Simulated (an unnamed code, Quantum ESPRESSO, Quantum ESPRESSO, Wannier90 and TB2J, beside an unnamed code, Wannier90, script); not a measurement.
# Mn3Pd: exchange couplings from Wannier functions

How far can couplings from a Wannier model of Mn3Pd be trusted?

Method: PBE, plane waves, collinear spins, in Quantum ESPRESSO, Wannier90 and TB2J, beside the unnamed code.

In doubt: a PseudoDojo file used here is known to give poor structures and forces, which bears on pressures, cells, forces and phonons.

### 1. The starting structure

It takes space group Pm-3m (No. 221, cubic). Conventional cell: a = 3.856 Å, b = 3.856 Å, c = 3.856 Å, α = 90.00°, β = 90.00°, γ = 90.00°. Nearest to Mn lie 8 Mn at 2.73 Å and 4 Pd at 2.73 Å. Nearest to Pd lie 12 Mn at 2.73 Å. invented: Ni3Pt (Pm-3m) with Pd for Pt, Mn for Ni. Farther neighbours are not listed.

Invented: Ni3Pt (Pm-3m) with Pd for Pt, Mn for Ni.

 

### 2. Collinear state

Isotropic couplings come from the two spin channels of a collinear state, so this run has no spin–orbit coupling. It also sets the energy scale for the windows.

Starting order: parallel moments.

Contents of scf.in:

```
&control
  calculation = 'scf', prefix = 'w', outdir = './tmp', pseudo_dir = './pseudo'
/
&system
  ibrav = 0, nat = 4, ntyp = 2
  ecutwfc = 72
  occupations = 'smearing', smearing = 'fd', degauss = 0.003675
  nbnd = 55
  nspin = 2
  starting_magnetization(1) = 0.350
/
&electrons
  conv_thr = 1e-09, mixing_beta = 0.4, mixing_mode = 'plain', electron_maxstep = 100
/
CELL_PARAMETERS angstrom
 3.85645500 0.00000000 0.00000000
 0.00000000 3.85645500 0.00000000
 0.00000000 0.00000000 3.85645500
ATOMIC_SPECIES
 Mn 1.0 Mn.upf
 Pd 1.0 Pd.upf
ATOMIC_POSITIONS crystal
 Mn 0.50000000 0.00000000 0.50000000
 Mn 0.00000000 0.50000000 0.50000000
 Mn 0.50000000 0.50000000 0.00000000
 Pd 0.00000000 0.00000000 0.00000000
K_POINTS automatic
 5 5 5 0 0 0
```

Launch:

```console
$ OMP_NUM_THREADS=1 mpirun -n 2 pw.x -nk 2 -in scf.in > scf.out
```

Output:

```text
[excerpt: banner, timings and solver notes left out]
Program PWSCF v.7.5 starts
     bravais-lattice index     =            0
     lattice parameter (alat)  =       7.2876  a.u.
     unit-cell volume          =     387.0449 (a.u.)^3
     number of atoms/cell      =            4
     number of atomic types    =            2
     number of electrons       =        63.00
     number of Kohn-Sham states=           55
     kinetic-energy cutoff     =      72.0000  Ry
     charge density cutoff     =     288.0000  Ry
     scf convergence threshold =      1.0E-09
     mixing beta               =       0.4000
     number of iterations used =            8  plain     mixing
     Exchange-correlation= PBE
                           (   1   4   3   4   0   0   0)
     celldm(1)=   7.287644  celldm(2)=   0.000000  celldm(3)=   0.000000
     celldm(4)=   0.000000  celldm(5)=   0.000000  celldm(6)=   0.000000
     crystal axes: (cart. coord. in units of alat)
               a(1) = (   1.000000   0.000000   0.000000 )
               a(2) = (   0.000000   1.000000   0.000000 )
               a(3) = (   0.000000   0.000000   1.000000 )
     reciprocal axes: (cart. coord. in units 2 pi/alat)
               b(1) = (  1.000000  0.000000  0.000000 )
               b(2) = (  0.000000  1.000000  0.000000 )
               b(3) = (  0.000000  0.000000  1.000000 )
     PseudoPot. # 1 for Mn read from file:
     ./pseudo/Mn.upf
     Pseudo is Norm-conserving + core correction, Zval = 15.0
     Generated using ONCVPSP code by D. R. Hamann
     PseudoPot. # 2 for Pd read from file:
     ./pseudo/Pd.upf
     Pseudo is Norm-conserving + core correction, Zval = 18.0
     Generated using ONCVPSP code by D. R. Hamann
     atomic species   valence    mass     pseudopotential
     Mn               15.00     1.00000     Mn( 1.00)
     Pd               18.00     1.00000     Pd( 1.00)
     Starting magnetic structure
     atomic species   magnetization
     Mn              0.350
     Pd              0.000
     48 Sym. Ops., with inversion, found
   Cartesian axes
     site n.     atom                  positions (alat units)
         1        Mn     tau(   1) = (   0.5000000   0.0000000   0.5000000  )
         2        Mn     tau(   2) = (   0.0000000   0.5000000   0.5000000  )
         3        Mn     tau(   3) = (   0.5000000   0.5000000   0.0000000  )
[... cut ...]
    15.7667  16.5463  16.6036  17.2260  17.4819  17.6807  17.8252  18.7064
    18.8336  19.1058  19.1317  19.3872  19.4791  19.9298  22.0642  22.1621
    24.3917  24.4895  27.8785  29.7121  29.8743  29.8789  31.0778  31.3060
    32.8793  33.6642  34.8771  36.2569  36.3886  37.7167  38.0072
          k = 0.2000 0.4000 0.4000 (  3998 PWs)   bands (ev):
   -67.9784 -60.3538 -60.3455 -60.3419 -33.7100 -33.7095 -33.7065 -29.1381
   -29.0682 -29.0347 -29.0323 -28.9737 -28.9418 -28.9209 -28.9128 -28.8993
    12.0615  12.5702  12.7436  13.1650  13.7737  13.8363  14.7094  15.1826
    15.7770  16.5363  16.5851  17.0447  17.0957  17.6569  17.7726  18.2975
    18.8952  19.0638  19.1012  19.5025  19.7103  19.9463  20.7218  21.3333
    24.3495  25.6698  25.8033  27.5314  30.6231  31.9329  32.1687  33.5054
    33.9735  34.0267  35.3723  35.5762  36.7892  37.7494  38.0893
          k = 0.4000 0.4000 0.4000 (  3999 PWs)   bands (ev):
   -67.9784 -60.3502 -60.3454 -60.3454 -33.7109 -33.7109 -33.7100 -29.1755
   -29.0669 -29.0638 -29.0638 -28.9249 -28.9249 -28.9003 -28.8991 -28.8991
    12.1669  12.3462  12.3462  13.6598  13.8429  13.8429  15.3808  16.1870
    16.1870  16.2101  16.8495  16.8495  16.8547  17.6748  17.6748  17.9042
    19.2219  19.2219  19.3190  19.3190  19.6719  20.0445  20.2734  20.2734
    24.1020  24.3199  24.3199  25.4536  33.3985  33.3985  33.4360  34.0494
    35.7717  36.2019  36.2019  36.7050  36.7050  36.7064  38.3589
     the Fermi energy is    16.5471 ev
!    total energy              =    -924.38200329 Ry
     estimated scf accuracy    <          6.3E-10 Ry
     smearing contrib. (-TS)   =      -0.00404109 Ry
     internal energy E=F+TS    =    -924.37796220 Ry
     The total energy is F=E-TS. E is the sum of the following terms:
     one-electron contribution =    -361.95559944 Ry
     hartree contribution      =     216.38190938 Ry
     xc contribution           =    -152.46340260 Ry
     ewald contribution        =    -626.34086953 Ry
     total magnetization       =    11.71 Bohr mag/cell
     absolute magnetization    =    11.89 Bohr mag/cell
     convergence has been achieved in  14 iterations
     XML data file, charge density, pseudopotentials, collected wavefunctions
     Called by init_run:
     Called by electrons:
     Called by c_bands:
     Called by *egterg:
     Called by h_psi:
                                        0.00s GPU  (     424 calls)
     General routines
     Parallel routines
=------------------------------------------------------------------------------=
   JOB DONE.
=------------------------------------------------------------------------------=
=------------------------------------------------------------------------------=
   JOB DONE.
=------------------------------------------------------------------------------=
```

Wall time 39 s (2 MPI ranks of Arm Neoverse V1, shared host); 78 s of CPU time.

Numbers from this step:

| Property | Result |
| --- | --- |
| Fermi energy | 16.55 eV |
| magnetization | 11.71 μB |
| absolute magnetization | 11.89 μB |

Spin moment in the sphere by atom:

```csv
atom,spin moment in the sphere (μB)
Mn1,3.67
Mn2,3.67
Mn3,3.67
Pd4,0.40
```

The run ends ferromagnetic, in the typed pattern.

### 3. States on the Wannier mesh

This interface needs every point of a uniform mesh, without symmetry, and many empty states for the outer window.

Contents of nscf.in:

```
&control
  calculation = 'nscf', prefix = 'w', outdir = './tmp', pseudo_dir = './pseudo', verbosity = 'low'
/
&system
  ibrav = 0, nat = 4, ntyp = 2
  ecutwfc = 72
  occupations = 'smearing', smearing = 'fd', degauss = 0.003675
  nbnd = 90
  nspin = 2
  starting_magnetization(1) = 0.350
  nosym = .true., noinv = .true.
/
&electrons
  conv_thr = 1e-09, mixing_beta = 0.4, mixing_mode = 'plain', electron_maxstep = 100, diago_full_acc = .true.
/
CELL_PARAMETERS angstrom
 3.85645500 0.00000000 0.00000000
 0.00000000 3.85645500 0.00000000
 0.00000000 0.00000000 3.85645500
ATOMIC_SPECIES
 Mn 1.0 Mn.upf
 Pd 1.0 Pd.upf
ATOMIC_POSITIONS crystal
 Mn 0.50000000 0.00000000 0.50000000
 Mn 0.00000000 0.50000000 0.50000000
 Mn 0.50000000 0.50000000 0.00000000
 Pd 0.00000000 0.00000000 0.00000000
K_POINTS crystal
27
 0.0000000000 0.0000000000 0.0000000000 0.03703704
 0.0000000000 0.0000000000 0.3333333333 0.03703704
 0.0000000000 0.0000000000 0.6666666667 0.03703704
 ... (the rest of the uniform mesh)
```

Launch:

```console
$ OMP_NUM_THREADS=1 mpirun -n 2 pw.x -nk 2 -in nscf.in > nscf.out
```

Output:

```text
[excerpt: banner, timings and solver notes left out]
[banner, memory and clock lines left out]
     bravais-lattice index     =            0
     lattice parameter (alat)  =       7.2876  a.u.
     unit-cell volume          =     387.0449 (a.u.)^3
     number of atoms/cell      =            4
     number of atomic types    =            2
     number of electrons       =        63.00
     number of Kohn-Sham states=           90
     kinetic-energy cutoff     =      72.0000  Ry
     charge density cutoff     =     288.0000  Ry
[...]
41.8406  41.8406  43.9206  44.1092  44.1958  44.3053  44.3053  44.8247
    44.8247  48.4666  48.4666  48.5600  49.9563  49.9563  51.4429  51.5573
    51.5573  54.8882  55.7057  56.0085  56.9259  56.9259  57.5442  57.5442
    59.0799  59.0799  59.2794  60.1277  62.4338  62.7657  62.7657  63.6728
    63.6728  65.7944
     the Fermi energy is    16.5635 ev
     (compare with:    16.5471 eV, computed in scf)
     XML data file, pseudopotentials, collected wavefunctions
                                        0.00s GPU  (     987 calls)
                                        0.00s GPU  (     987 calls)
```

Wall time 1.9 min (2 MPI ranks); 3.9 min of CPU time.

### 4. The interface to Wannier90, spin up

Overlaps and projections are written for Wannier90; the same call with spin_component = 'down' serves the other channel.

Contents of pw2wan.in:

```
&inputpp
  outdir = './tmp', prefix = 'w', seedname = 'w_up'
  write_mmn = .true., write_amn = .true., spin_component = 'up'
/
```

Launch:

```console
$ OMP_NUM_THREADS=1 mpirun -n 2 pw2wannier90.x -in pw2wan.in > pw2wannier90_up.out
```

Output:

```text
[excerpt: banner, timings and solver notes left out]
[banner, memory and clock lines left out]
     Reading nscf_save data
     ./tmp/w.save/
     IMPORTANT: XC functional enforced from input :
     Exchange-correlation= PBE
                           (   1   4   3   4   0   0   0)
     Any further DFT definition will be discarded
     Please, verify this is what you really want
     Reading collected, re-writing distributed wavefunctions
      Spin CASE ( up )
  Wannier mode is: standalone
  -----------------
  *** Reading nnkp
  -----------------
[...]
[... cut ...]
    0.000000    0.000000    0.000000  2  4  1    1.000000
    0.000000    0.000000    0.000000  2  5  1    1.000000
  Reading data about k-point neighbours
  All neighbours are found
  Opening pp-files
  *** Compute  A projections
  Number of local k points =       54
  AMN calculated
  ---------------
  *** Compute  M
  ---------------
  Number of local k points =       54
  MMN calculated
  *** Orbital terms are not computed
  *** SHC terms are not computed
  ----------------
  *** Write bands
  ----------------
  *** Plot info is not printed
  *** Parity info is not printed
  ------------
  *** Stop pp
  ------------
     Internal routines:
     Internal routines:
```

It took 26 s on 2 MPI ranks.

### 5. Wannier90, spin up

Wannier90 first disentangles the subspace, then fixes the gauge.

Contents of w_up.win:

```
num_wann = 36
num_bands = 74
exclude_bands = 1-16
dis_win_max = 62.16
dis_froz_max = 18.55
dis_num_iter = 200
dis_conv_tol = 1e-7
dis_mix_ratio = 0.8
num_iter = 100
conv_tol = 1e-6
conv_window = 4
num_print_cycles = 50
guiding_centres = true
write_hr = true
write_xyz = true
begin projections
f=0.500000,0.000000,0.500000:s;p;d
f=0.000000,0.500000,0.500000:s;p;d
f=0.500000,0.500000,0.000000:s;p;d
f=0.000000,0.000000,0.000000:s;p;d
end projections
begin unit_cell_cart
ang
 3.85645500 0.00000000 0.00000000
 0.00000000 3.85645500 0.00000000
 0.00000000 0.00000000 3.85645500
end unit_cell_cart
begin atoms_frac
Mn 0.50000000 0.00000000 0.50000000
Mn 0.00000000 0.50000000 0.50000000
Mn 0.50000000 0.50000000 0.00000000
Pd 0.00000000 0.00000000 0.00000000
end atoms_frac
mp_grid = 3 3 3
begin kpoints
 0.0000000000 0.0000000000 0.0000000000
 0.0000000000 0.0000000000 0.3333333333
 0.0000000000 0.0000000000 0.6666666667
 ... (the rest of the uniform mesh)
end kpoints
```

Launch:

```console
$ OMP_NUM_THREADS=1 mpirun -n 2 wannier90.x w_up > wannier90_up.out
```

Output:

```text
[excerpt: banners, tables of k-points and intermediate centres left out]
                                    SYSTEM
                                    ------
                              Lattice Vectors (Ang)
                    a_1     3.856455   0.000000   0.000000
                    a_2     0.000000   3.856455   0.000000
                    a_3     0.000000   0.000000   3.856455
                   Unit Cell Volume:      57.35414  (Ang^3)
                        Reciprocal-Space Vectors (Ang^-1)
                    b_1     1.629265   0.000000   0.000000
[...]
 All done: wannier90 exiting
```

Read from the output:

```yaml
gauge_invariant_spread: 22.04 Å²
diagonal_spread: 4.19e-4 Å²
off_diagonal_spread: 5.901 Å²
total_spread: 27.94 Å²
```

Interpolated by postw90 (geninterp) along a path through the zone, the model misses the run's bands near the Fermi energy by 26 meV r.m.s. (162 meV at most).

### 6. Wannier90, spin down

w_dn.win is the same file as w_up.win; the overlaps are those of the other spin channel.

Launch:

```console
$ OMP_NUM_THREADS=1 mpirun -n 2 wannier90.x w_dn > wannier90_dn.out
```

Output:

```text
[excerpt: banners, tables of k-points and intermediate centres left out]
                                    SYSTEM
                                    ------
                              Lattice Vectors (Ang)
                    a_1     3.856455   0.000000   0.000000
                    a_2     0.000000   3.856455   0.000000
                    a_3     0.000000   0.000000   3.856455
                   Unit Cell Volume:      57.35414  (Ang^3)
                        Reciprocal-Space Vectors (Ang^-1)
                    b_1     1.629265   0.000000   0.000000
[...]
 All done: wannier90 exiting
```

Read from the output:

| Quantity | Value |
| --- | --- |
| gauge-invariant spread | 22.78 Å² |
| diagonal spread | 7.76e-4 Å² |
| off-diagonal spread | 6.092 Å² |
| total spread | 28.87 Å² |

Interpolated by postw90 (geninterp) along a path through the zone, the model misses the run's bands near the Fermi energy by 38 meV r.m.s. (324 meV at most).

(Continued in part 2 of 2.)

[Logs and program files are shortened in this print: banners, set-up blocks, solver, clock and traceback lines can be left out without a mark of their own.]

[Logs are printed without paths, hosts, clocks, repeated set-up lines and the standing remarks that a program may print on its own settings, such as how far it seeks lower states.]

[Hosts, paths, dates, database ids (printed as entryN), source tags and the programs' standing remarks are cut or masked in the printed files.]

[Where a cell is said to come from a database of computed structures, the database is the Materials Project.]

[Lattice constants of own cells that a recipe calls measured were typed without a cited source.]
